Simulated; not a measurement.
# Bi2Se3 (Paraguanajuatite): what the settings do to the optical spectrum, part 2 of 2

How far do the settings move the optical read-outs of Bi2Se3 (Paraguanajuatite)?

DFT, PBE, plane-wave PAW, default files, scalar-relativistic, independent-particle optical response without local fields.

So far, electronic dielectric constant ε∞, mean over x, y and z (by symmetry where fewer were run): step 2 (spectrum) 23.7.

## 5. Spin-orbit coupling

Does spin-orbit coupling matter here? It needs spinor wave functions, so it costs several times more.

This step: DFT, PBE, plane-wave PAW, default files, with spin-orbit coupling, independent-particle optical response without local fields.

Contents of input.yaml:

```yaml
crystal:
  lattice:
    - [2.0715, 1.1959810826, 9.5453333333]
    - [-2.0715, 1.1959810826, 9.5453333333]
    - [0.0, -2.3919621653, 9.5453333333]
  atoms:
    - { symbol: Bi, position: [0.5992, 0.5992, 0.5992] }
    - { symbol: Bi, position: [0.4008, 0.4008, 0.4008] }
    - { symbol: Se, position: [0.7883, 0.7883, 0.7883] }
    - { symbol: Se, position: [0.2117, 0.2117, 0.2117] }
    - { symbol: Se, position: [0.0, 0.0, 0.0] }
kpoints:
  mp_grid: { grid: [6, 6, 6] }
scf:
  occupations: { method: gaussian, width: 0.02 }
hamiltonian:
  xc: pbe
  pseudopotentials: { kind: paw_fr }
magnetization:
  noncollinear: true
  spin_orbit: true
output:
  optics:
    e_range: [0, 20]
    de: 0.05
    sigma: 0.1
    nscf_kmesh: { grid: [6, 6, 6] }
    bands: { spectra_wanted_up_to: 20 }
```

The run is started by

```bash
$ dft run input.yaml --threads 4 --pin off --max-ram 8192MiB --backend cpu --events-out ev --progress --plain --runs-dir out
```

Numbers of over 12 decimals in the logs are rounded to 6 here.

Log:

```text
basis.fft_grid_basis auto: the FFT boxes are laid along the combinations [[1, 0, -1], [0, 1, -1], [0, 0, 1]] of the cell's own vectors, 4.143, 4.143 and 9.840 Å long. The dense box has 30×30×72 points. Along the cell's own vectors, as sized, it would have 72×72×72, 5.76 times as many. Of the 12 symmetry operations that the crystal satisfies within crystal.symmetry.tolerance (time reversal apart; of a slab, those that [...]
Engine: dft, aarch64-unknown-linux-gnu
Pseudopotentials: kind: paw_fr
Pseudopotential: Bi, paw_fr, valence charge 15, recommended cutoff 420 eV (normal), Bi.paw#standard-fr
Pseudopotential: Se, paw_fr, valence charge 16, recommended cutoff 420 eV (normal), Se.paw#standard-fr
Functional definition: PBE
  parameter kappa = 0.804
  parameter beta = 0.066725
  exchange = pbe_x(kappa = kappa, mu = beta*pi^2/3)
  correlation = pbe_c(beta = beta)
non-collinear run that drives no moment, with spin-orbit: no starting moment large enough to seed its density (crystal.atoms[].spin), no starting occupations that ask for one, no magnetisation constraint and no magnetic field, so the semilocal B_xc is pinned to zero
Crystal: 5 atoms, lattice volume = 141.890 Å³
Basis set: ecut = 420 eV, 2743 PW (Γ), FFT grids on a1−a3, a2−a3, a3
Bands: 94, of which v1, the nominal top of the filled ones, is band 78 counted from 1 (77 counted from 0)
Symmetry: 12 space group operations + 12 with time reversal
Magnetic group: BNS 166.98 (UNI 1328), of the structure as read, at distance tolerance 5.2e-5 Å
k-points: 32 of 216
Projection manifold: j_resolved (fully-relativistic pseudo-atomic orbitals)
Non-local potential: Bi, projectors of the file, l = 0: 2, l = 1: 4, l = 2: 4, l = 3: 4
Non-local potential: Se, projectors of the file, l = 0: 2, l = 1: 4, l = 2: 6, l = 3: 2
PAW form: soft (Blöchl's): semilocal exchange-correlation on the pseudo side does not see the compensation charge
PAW one-centre angular grid: Bi, 590 points (default); XC on 96 Gauss nodes
PAW one-centre angular grid: Se, 590 points (default); XC on 96 Gauss nodes
Initial density: superposition of atomic densities (chi_scale 0.1, normalization cell, long waves kept (reshape's long-wave potential 0.38 eV rms))
Initial wavefunctions: pseudopotential atomic-orbital guess
Functional: x = pbe(κ = 0.804, μ = 0.219515), c = pbe(β = 0.066725)
SCF iter   1: F=—  HF=-41286.811374 eV  |F-HF|=—  |Δ(HF+E_count)|=         —  Δρ=3.05e-2  dr2=6.77e0  dr2_m=0.00e0 (ungated)  ethr=3.10e-3  |M|=0.00e0 ∫|m|=0.00e0 μB  |m|>n=0.0e0 m-floor=0.0e0 τ_xc=0.0e0  β_m=0.30  ⟨swp⟩=7.3  Hψ=6957  notcnv=0  defer=102
preconditioner: auto → Resta (q_TF=auto, 2.469 Å⁻¹)  ε∞=4.1  [insulator: Δε(μ)=0.431 eV  Ē_g=9.313 eV  σ=0.020 eV  W_gap=1.00  n_scr=36 (ndim 8)  ℏωp=16.5 eV  f_vac=0.015  D(μ)=0.00/eV (n_scr^D=0)  ε∞_Penn≈4.1]
[...]
SCF iter   3: F=—  HF=-41286.004287 eV  |F-HF|=—  |Δ(HF+E_count)|=   6.92e-2  Δρ=1.13e-2  dr2=1.48e-1  dr2_m=0.00e0 (ungated)  ethr=5.63e-4  |M|=0.00e0 ∫|m|=0.00e0 μB  |m|>n=0.0e0 m-floor=0.0e0 τ_xc=0.0e0  β_m=0.60  ⟨swp⟩=2.0  Hψ=1473  notcnv=0  defer=320
SCF iter   4: F=—  HF=-41285.980977 eV  |F-HF|=—  |Δ(HF+E_count)|=   2.33e-2  Δρ=2.15e-3  dr2=7.98e-3  dr2_m=0.00e0 (ungated)  ethr=1.89e-4  |M|=0.00e0 ∫|m|=0.00e0 μB  |m|>n=0.0e0 m-floor=0.0e0 τ_xc=0.0e0  β_m=0.61  ⟨swp⟩=2.3  Hψ=2031  notcnv=0  defer=320
SCF iter   5: F=—  HF=-41285.981831 eV  |F-HF|=—  |Δ(HF+E_count)|=   8.54e-4  Δρ=7.92e-4  dr2=8.48e-4  dr2_m=0.00e0 (ungated)  ethr=1.02e-5  |M|=0.00e0 ∫|m|=0.00e0 μB  |m|>n=0.0e0 m-floor=0.0e0 τ_xc=0.0e0  β_m=0.73  ⟨swp⟩=2.0  Hψ=2560  notcnv=0  defer=320
SCF iter   6: F=—  HF=-41285.982534 eV  |F-HF|=—  |Δ(HF+E_count)|=   7.03e-4  Δρ=2.38e-4  dr2=8.46e-5  dr2_m=0.00e0 (ungated)  ethr=1.09e-6  |M|=0.00e0 ∫|m|=0.00e0 μB  |m|>n=0.0e0 m-floor=0.0e0 τ_xc=0.0e0  β_m=0.86  ⟨swp⟩=2.0  Hψ=1763  notcnv=0  defer=320
SCF iter   7: F=—  HF=-41285.982665 eV  |F-HF|=—  |Δ(HF+E_count)|=   1.31e-4  Δρ=5.03e-5  dr2=4.41e-6  dr2_m=0.00e0 (ungated)  ethr=1.08e-7  |M|=0.00e0 ∫|m|=0.00e0 μB  |m|>n=0.0e0 m-floor=0.0e0 τ_xc=0.0e0  β_m=0.93  ⟨swp⟩=2.0  Hψ=1792  notcnv=0  defer=320
SCF iter   8: F=—  HF=-41285.982753 eV  |F-HF|=—  |Δ(HF+E_count)|=   8.77e-5  Δρ=1.45e-5  dr2=4.39e-7  dr2_m=0.00e0 (ungated)  ethr=5.66e-9  |M|=0.00e0 ∫|m|=0.00e0 μB  |m|>n=0.0e0 m-floor=0.0e0 τ_xc=0.0e0  β_m=0.94  ⟨swp⟩=3.0  Hψ=2766  notcnv=0  defer=320
SCF iter   9: F=—  HF=-41285.982754 eV  |F-HF|=—  |Δ(HF+E_count)|=   9.00e-7  Δρ=4.86e-6  dr2=4.91e-8  dr2_m=0.00e0 (ungated)  ethr=5.63e-10  |M|=0.00e0 ∫|m|=0.00e0 μB  |m|>n=0.0e0 m-floor=0.0e0 τ_xc=0.0e0  β_m=0.88  ⟨swp⟩=2.0  Hψ=2592  notcnv=0  defer=320
SCF iter  10: F=—  HF=-41285.982754 eV  |F-HF|=—  |Δ(HF+E_count)|=   5.49e-8  Δρ=2.10e-6  dr2=1.11e-8  dr2_m=0.00e0 (ungated)  ethr=6.30e-11  |M|=0.00e0 ∫|m|=0.00e0 μB  |m|>n=0.0e0 m-floor=0.0e0 τ_xc=0.0e0  β_m=0.83  ⟨swp⟩=2.0  Hψ=2592  notcnv=0  defer=320
SCF iter  11: F=—  HF=-41285.982754 eV  |F-HF|=—  |Δ(HF+E_count)|=   1.10e-8  Δρ=8.18e-7  dr2=1.99e-9  dr2_m=0.00e0 (ungated)  ethr=1.43e-11  |M|=0.00e0 ∫|m|=0.00e0 μB  |m|>n=0.0e0 m-floor=0.0e0 τ_xc=0.0e0  β_m=0.92  ⟨swp⟩=2.0  Hψ=2592  notcnv=0  defer=320
SCF iter  12: F=—  HF=-41285.982754 eV  |F-HF|=—  |Δ(HF+E_count)|=   2.95e-9  Δρ=3.31e-7  dr2=5.71e-10  dr2_m=0.00e0 (ungated)  ethr=2.55e-12  |M|=0.00e0 ∫|m|=0.00e0 μB  |m|>n=0.0e0 m-floor=0.0e0 τ_xc=0.0e0  β_m=0.84  ⟨swp⟩=2.0  Hψ=2464  notcnv=0  defer=320
SCF iter  13: F=—  HF=-41285.982754 eV  |F-HF|=—  |Δ(HF+E_count)|=  7.28e-11  Δρ=1.41e-7  dr2=1.02e-10  dr2_m=0.00e0 (ungated)  ethr=1.00e-12  |M|=0.00e0 ∫|m|=0.00e0 μB  |m|>n=0.0e0 m-floor=0.0e0 τ_xc=0.0e0  β_m=0.84  ⟨swp⟩=2.0  Hψ=2464  notcnv=0  defer=320
SCF iter  14: F=—  HF=-41285.982754 eV  |F-HF|=—  |Δ(HF+E_count)|=  2.91e-11  Δρ=5.67e-8  dr2=1.10e-11  dr2_m=0.00e0 (ungated)  ethr=1.00e-12  |M|=0.00e0 ∫|m|=0.00e0 μB  |m|>n=0.0e0 m-floor=0.0e0 τ_xc=0.0e0  β_m=0.77  ⟨swp⟩=1.4  Hψ=1370  notcnv=0  defer=320
SCF iter  15: F=-41285.982754 eV  HF=-41285.982754 eV  |F-HF|=7.28e-12  |Δ(HF+E_count)|=  7.28e-12  Δρ=1.99e-8  dr2=8.45e-13  dr2_m=0.00e0 (ungated)  ethr=1.00e-12  |M|=0.00e0 ∫|m|=0.00e0 μB  |m|>n=0.0e0 m-floor=0.0e0 τ_xc=0.0e0  ⟨swp⟩=10.8  Hψ=5949  notcnv=0
SCF 1 converged in 15 iterations: F = -41285.982754 eV  dr2 = 8.45e-13
[...]
NSCF: frozen V_eff on 32 k-points
```

Elapsed: 18 min, on 4 threads of Arm Neoverse V1, shared host; peak memory 5.3 GiB.

The column dr2 measures how far the density is from self-consistency, as an energy; F and HF (Harris–Foulkes) agree once it is small.

The run was cut off at the time limit after its SCF cycle had converged; no result of it is taken.

## 6. Runs side by side

Missteps, static runs and runs along another axis are left out of this table.

Times are for 4 threads of Arm Neoverse V1, shared host. Results by setting:

```
no.                run  least direct gap on the mesh (eV)  electronic dielectric constant ε∞, mean over x, y and z (by symmetry where fewer were run)  absorption onset, first axis (α over 10⁴ cm⁻¹, or the direct gap if that lies higher) (eV)  main peak of Im epsilon, first axis (eV)     time  memory (GiB)
  1           spectrum                             0.2205                                                                                       23.69                                                                                      0.6750                                     2.224  4.3 min           2.0
  2     functional LDA                             0.1009                                                                                       26.88                                                                                      0.5496                                     2.114  4.4 min           2.0
  3  functional r2SCAN                             0.4898                                                                                       19.10                                                                                      0.9634                                     2.547  5.1 min           2.4
```

## 7. What came out

```yaml
electronic_dielectric_constant_eps_infinity_mean_over_x_y_and_z_by_symmetry_where_fewer_were_run_independent_particles: 23.7
absorption_onset_first_axis_alpha_over_1e4_cm_minus1_or_the_direct_gap_if_that_lies_higher: 0.675 eV
main_peak_of_im_epsilon_first_axis: 2.22 eV
centre_of_weight_of_the_strongest_loss_peak_in_the_window_first_axis: 17.5 eV
photocurrent_from_vertical_transitions_in_a_film_500_nm_thick_on_a_perfect_mirror_two_passes_am1p5g_no_front_reflection_all_carriers_collected: 61.3 mA/cm²
```

In words: ε∞ moves most in “functional r2SCAN” (-19 %) and “functional LDA” (+13 %). The absorption coefficient passes 10⁴ cm⁻¹ only at 0.67 eV, 0.45 eV above the least direct gap: the lowest transitions are weak or forbidden for this polarisation, or few states take part. Across the runs of step 6 the least direct gap on the mesh runs from 0.101 eV (functional LDA) to 0.490 eV (functional r2SCAN). Excitons and phonon-assisted transitions are missing, and so are local fields; PBE gaps are as a rule too small, which pulls the onset down and ε∞ up, while the missing spin-orbit coupling works the other way with such heavy atoms. In the base run ε includes the program's bounded estimate of what the bands above those summed add. Spin-orbit coupling is left out of the base run although heavy atoms are present. Besides steps told in other documents, this task had 1 step that ran out of time; those not told in a step above aren't shown.

[Logs are printed without paths, hosts, clocks, repeated set-up lines and the standing remarks that a program may print on its own settings, such as how far it seeks lower states.]

[Hosts, paths, dates, database ids (printed as entryN), source tags and the programs' standing remarks are cut or masked in the printed files.]
